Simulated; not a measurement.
# Starting-point dependence of the GW gap of SrHfO3 (Pm-3m), part 2 of 2

Aim: G0W0 for SrHfO3 (Pm-3m) on several starting functionals, at one mesh, band count and screening cutoff.

G0W0 on several functionals, plane waves, PAW. Known limits of the many-body steps: not at the basis limit; no spin-orbit coupling; coarse k mesh.

So far. Step 2 (G0W0 on LDA): The gap on the mesh goes from 3.64 eV to 5.42 eV, a correction of +1.78 eV. Between the two edge states, bare exchange in place of the xc potential would open the gap by 10.67 eV, and correlation takes back 8.89 eV.

In doubt: masses and optical values from hybrid runs of this build are listed as unsure (steps 3, 4), which bears on the screening that GW takes from such a start.

### Step 3. G0W0 on HSE06

One-shot GW remembers its start. Another functional's orbitals and levels show by how much.

This step: G0W0 on HSE06, plane waves, PAW.

input.yaml reads:

```yaml
crystal:
  lattice:
    - [4.1138, 0.0, 0.0]
    - [0.0, 4.1138, 0.0]
    - [0.0, 0.0, 4.1138]
  atoms:
    - { symbol: Sr, position: [0.5, 0.5, 0.5] }
    - { symbol: Hf, position: [0.0, 0.0, 0.0] }
    - { symbol: O, position: [0.5, 0.0, 0.0] }
    - { symbol: O, position: [0.0, 0.5, 0.0] }
    - { symbol: O, position: [0.0, 0.0, 0.5] }
kpoints:
  mp_grid: { grid: [4, 4, 4] }
hamiltonian:
  xc: hse06
  pseudopotentials: { kind: paw, paw: { folder: "./paw" } }
scf:
  occupations: { method: fixed }
gw:
  n_empty_bands: 256
  ecut_chi: 138
  qp_bands: [v2, c2]
  qp_kpoints: band_edges
  screening: { model: contour_deformation }
```

Run with:

```bash
> dft run input.yaml --threads 3 --pin off --max-ram 92160MiB --backend cuda --events-out ev --progress --plain --runs-dir out --devices 1 --max-vram 13GiB
```

Numbers of over 12 decimals in the logs are rounded to 6 here.

The program printed:

```text
GPUs: using 1 of 1 available (devices: 1).
[...]
davidson cushion auto → on  (no smearing: the cushion is to keep the highest requested band from converging to the state above it; pin scf.eigensolver.cushion to override)
[...]
GPU FFT provider: cuFFT
GPU libraries: cuBLAS 13.8.2, cuFFT 12.4.0, cuSOLVER 12.3.4
Crystal: 5 atoms, lattice volume = 69.619 Å³
Basis set: ecut = 420 eV, 1357 PW (Γ)
Bands: 33, of which v1, the nominal top of the filled ones, is band 27 counted from 1 (26 counted from 0)
Symmetry: 48 space group operations
[...]
k-points: 10 of 64
[...]
GPU buffer pool allocated for 27000 grid points (all kernels)
[...]
SCF iter   1: F=—  HF=-20978.535791 eV  |F-HF|=—  |Δ(HF+E_count)|=         —  Δρ=7.95e-2  dr2=3.59e0  ethr=1.00e-1  ⟨swp⟩=6.8  Hψ=1008  notcnv=0
[...]
SCF iter   6: F=-20977.786403 eV  HF=-20977.786368 eV  |F-HF|=3.49e-5  |Δ(HF+E_count)|=   8.93e-4  Δρ=4.84e-4  dr2=1.06e-4  ethr=1.93e-7  ⟨swp⟩=3.1  Hψ=1718  notcnv=0
SCF 1 stopped early in 6 iterations: F = -20977.786403 eV  dr2 = 1.06e-4
[...]
GPU FFT provider: cuFFT
GPU libraries: cuBLAS 13.8.2, cuFFT 12.4.0, cuSOLVER 12.3.4
[...]
GPU buffer pool allocated for 27000 grid points (all kernels)
[...]
Free energy (F): -20980.305288 eV
Frozen-core exchange: fock
[...]
Internal energy: -20980.305288 eV  (E = F + TS)
E sigma→0 (E₀):  -20980.305288 eV
Fermi energy:    9.379824 eV
[...]
--- Band table (eV; the first three rows and the last of 10) ---
  k-point 0: bands = [... 23 lower, 8.3225, 9.0926, 9.0926, 9.0926, 14.7474, 14.7474, 14.7474]
  k-point 1: bands = [... 23 lower, 7.8080, 7.9792, 8.9473, 8.9473, 15.0136, 16.0965, 16.0965]
  k-point 2: bands = [... 23 lower, 7.2015, 7.6758, 8.8674, 8.8674, 15.3602, 17.5757, 17.7325]
  k-point 9: bands = [... 23 lower, 5.6568, 9.3798, 9.3798, 9.3798, 17.2748, 17.2748, 17.2748]
  guard bands above this table: 3 of the run's 33 bands. The solve was not asked for them (output.publish_guard_bands: true or output.eigenvalues: true publishes all)
[...]
0    26      9.0926   -27.7090     4.1320   -23.5105  0.7975     9.0261     9.0261  root
     0    27      9.0926   -27.7090     4.1320   -23.5105  0.7975     9.0261     9.0261  root
     0    28     14.7474    -9.3801    -4.1983   -14.1721  0.8535    15.3432    15.3411  root
     0    29     14.7474    -9.3801    -4.1983   -14.1721  0.8535    15.3432    15.3411  root
     1    26      8.9473   -27.6152     4.1384   -23.3968  0.7975     8.8672     8.8673  root
     1    27      8.9473   -27.6152     4.1384   -23.3968  0.7975     8.8672     8.8673  root
     1    28     15.0136    -9.6800    -4.2654   -14.5503  0.8514    15.6207    15.6185  root
     1    29     16.0965   -10.7469    -4.2304   -15.6825  0.8414    16.8050    16.8017  root
[...]
9    26      9.3798   -25.7455     3.9744   -21.7096  0.7911     9.3183     9.3184  root
     9    27      9.3798   -25.7455     3.9744   -21.7096  0.7911     9.3183     9.3184  root
     9    28     17.2748    -7.3535    -4.2014   -12.2392  0.8572    17.9621    17.9590  root
     9    29     17.2748    -7.3535    -4.2014   -12.2392  0.8572    17.9621    17.9590  root
```

The job ended after 36 s (1 × NVIDIA H100 80GB HBM3 (shared by 6 runs) with 3 threads of AMD EPYC 7R13 (Zen 3), shared host; peak memory 1.4 GiB; 25 s of CPU time).

Numbers from this step:

| Quantity | Value |
| --- | --- |
| bands summed | 283 |
| RPA ε∞ on this mesh (eigenvalues) | 3.447, 3.447, 3.447 |
| plane waves in the screening matrix | 251 |
| q-points in the mesh | 64 |
| G0W0 gap on the mesh | 6.023 eV |
| k of the valence top | -0.5, -0.5, -0.5 |
| k of the conduction bottom | 0, 0, 0 |
| starting gap on the mesh | 5.368 eV |
| Z at the valence top | 0.7911 |
| Z at the conduction bottom | 0.8535 |
| least direct G0W0 gap on the computed points | 6.315 eV |

Against the run with 4×4×4 mesh, 256 empty bands, screening to 138 eV on LDA, the gap moves by +0.60 eV, while the start moved by +1.73 eV.

### Step 4. G0W0 on PBE0

This step: G0W0 on PBE0, plane waves, PAW.

input.yaml: that of step 3 with these lines changed.

```diff
@@ -14,3 +14,3 @@
 hamiltonian:
-  xc: hse06
+  xc: pbe0
   pseudopotentials: { kind: paw, paw: { folder: "./paw" } }
```

The program printed:

```text
GPUs: using 1 of 1 available (devices: 1).
[...]
GPU FFT provider: cuFFT
GPU libraries: cuBLAS 13.8.2, cuFFT 12.4.0, cuSOLVER 12.3.4
Crystal: 5 atoms, lattice volume = 69.619 Å³
Basis set: ecut = 420 eV, 1357 PW (Γ)
Bands: 33, of which v1, the nominal top of the filled ones, is band 27 counted from 1 (26 counted from 0)
Symmetry: 48 space group operations
[...]
k-points: 10 of 64
[...]
1    28     15.3785    -9.6561    -4.1604   -14.1492  0.8592    15.7118    15.7112  root
     1    29     16.4732   -10.7132    -4.1223   -15.2639  0.8499    16.9027    16.9016  root
[...]
9    26      8.9860   -25.7479     3.8430   -22.1129  0.8015     9.1937     9.1941  root
     9    27      8.9860   -25.7479     3.8430   -22.1129  0.8015     9.1937     9.1941  root
     9    28     17.6422    -7.3443    -4.0911   -11.8589  0.8648    18.0666    18.0657  root
     9    29     17.6422    -7.3443    -4.0911   -11.8589  0.8648    18.0666    18.0657  root
[key lines of the parts left out:]
Free energy (F): -20978.092387 eV
Fermi energy:    8.986028 eV
```

Run time: 44 s. Hardware: 1 × NVIDIA H100 80GB HBM3 (shared by 6 runs) with 3 threads; peak memory 1.4 GiB.

Numbers from this step:

* bands summed: 283
* RPA ε∞ on this mesh (eigenvalues): 3.282, 3.282, 3.282
* plane waves in the screening matrix: 251
* G0W0 gap on the mesh: 6.238 eV
* k of the valence top: -0.5, -0.5, -0.5
* k of the conduction bottom: 0, 0, 0
* starting gap on the mesh: 6.124 eV
* least direct G0W0 gap on the computed points: 6.532 eV

Against the run with 4×4×4 mesh, 256 empty bands, screening to 138 eV on HSE06, the gap moves by +0.22 eV, while the start moved by +0.76 eV.

### Step 5. Side by side

All on the 4×4×4 mesh with 256 empty bands and screening to 138 eV. Times are wall times on 1 × NVIDIA H100 80GB HBM3 (shared by 6 runs) with 3 threads of AMD EPYC 7R13 (Zen 3), shared host, good to a factor of about two.

| start | starting gap (eV) | shift (eV) | G0W0 gap (eV) | RPA ε∞ (harmonic mean) | Z (valence, conduction) | time |
| --- | --- | --- | --- | --- | --- | --- |
| LDA | 3.64 | +1.78 | 5.42 | 4.44 | 0.75, 0.83 | 21 s |
| HSE06 | 5.37 | +0.66 | 6.02 | 3.45 | 0.79, 0.85 | 36 s |
| PBE0 | 6.12 | +0.11 | 6.24 | 3.28 | 0.80, 0.86 | 44 s |

How the two edges are built up, in eV (the quasiparticle level is the starting level plus Σx plus Σc less Vxc):

| run | edge | start | Σx | Σc | Vxc | Z | QP |
| --- | --- | --- | --- | --- | --- | --- | --- |
| LDA | valence top | 10.02 | -25.64 | 4.34 | -20.74 | 0.75 | 9.47 |
| LDA | conduction bottom | 13.66 | -9.76 | -4.55 | -15.53 | 0.83 | 14.89 |
| HSE06 | valence top | 9.38 | -25.75 | 3.97 | -21.71 | 0.79 | 9.32 |
| HSE06 | conduction bottom | 14.75 | -9.38 | -4.20 | -14.17 | 0.85 | 15.34 |
| PBE0 | valence top | 8.99 | -25.75 | 3.84 | -22.11 | 0.80 | 9.19 |
| PBE0 | conduction bottom | 15.11 | -9.36 | -4.10 | -13.77 | 0.86 | 15.43 |

For a hybrid start, Vxc holds its share of exact exchange.

### Step 6. What came out

| Item | Value |
| --- | --- |
| G0W0@LDA | 5.42 eV (start 3.64 eV) |
| G0W0@HSE06 | 6.02 eV (start 5.37 eV) |
| G0W0@PBE0 | 6.24 eV (start 6.12 eV) |
| known limits | not at the basis limit; no spin-orbit coupling; coarse k mesh |

In words: The starting gaps span 2.48 eV and the G0W0 gaps 0.82 eV. Between LDA and PBE0, 0.82 eV of the 2.48 eV survives, 33 %. PBE0 screens less than LDA (ε∞ 3.28 against 4.44). Of the 0.82 eV by which its G0W0 gap is higher, the correlation part gives +0.95 eV, and exchange with the one-particle terms, which follow the orbitals, −0.13 eV. The smallest correction, +0.11 eV, is on PBE0, the start nearest to reproducing itself. Bands and cutoff are finite, so the gap is not at the basis limit. The miss can reach some tenths of an eV and take either sign; the mesh is an error of its own. The 4×4×4 mesh is coarse for this cell (its supercell is 16 Å along the shortest edge). The RPA ε∞ on it, from the LDA start, is 4.44; such meshes misread the long-range screening, most where the gap is narrow. This is the ideal cubic cell; many perovskites, halides above all, are cubic only on average, and local tilts or off-centring can widen the gap. The many-body steps are scalar-relativistic: spin-orbit coupling is not in them.

[Paths, hosts, dates, memory and timing lines, banners, echoed tables and standing remarks are left out of the program output.]

[Logs are printed without paths, hosts, clocks, repeated set-up lines and the standing remarks that a program may print on its own settings, such as how far it seeks lower states.]

[Runs of the session that timed out or met a known fault of the program may be left out.]

[Cells called generated may have been cut or substituted from an entry of the Crystallography Open Database or the Materials Project.]

[Hosts, paths, dates, database ids (printed as entryN), source tags and the programs' standing remarks are cut or masked in the printed files.]
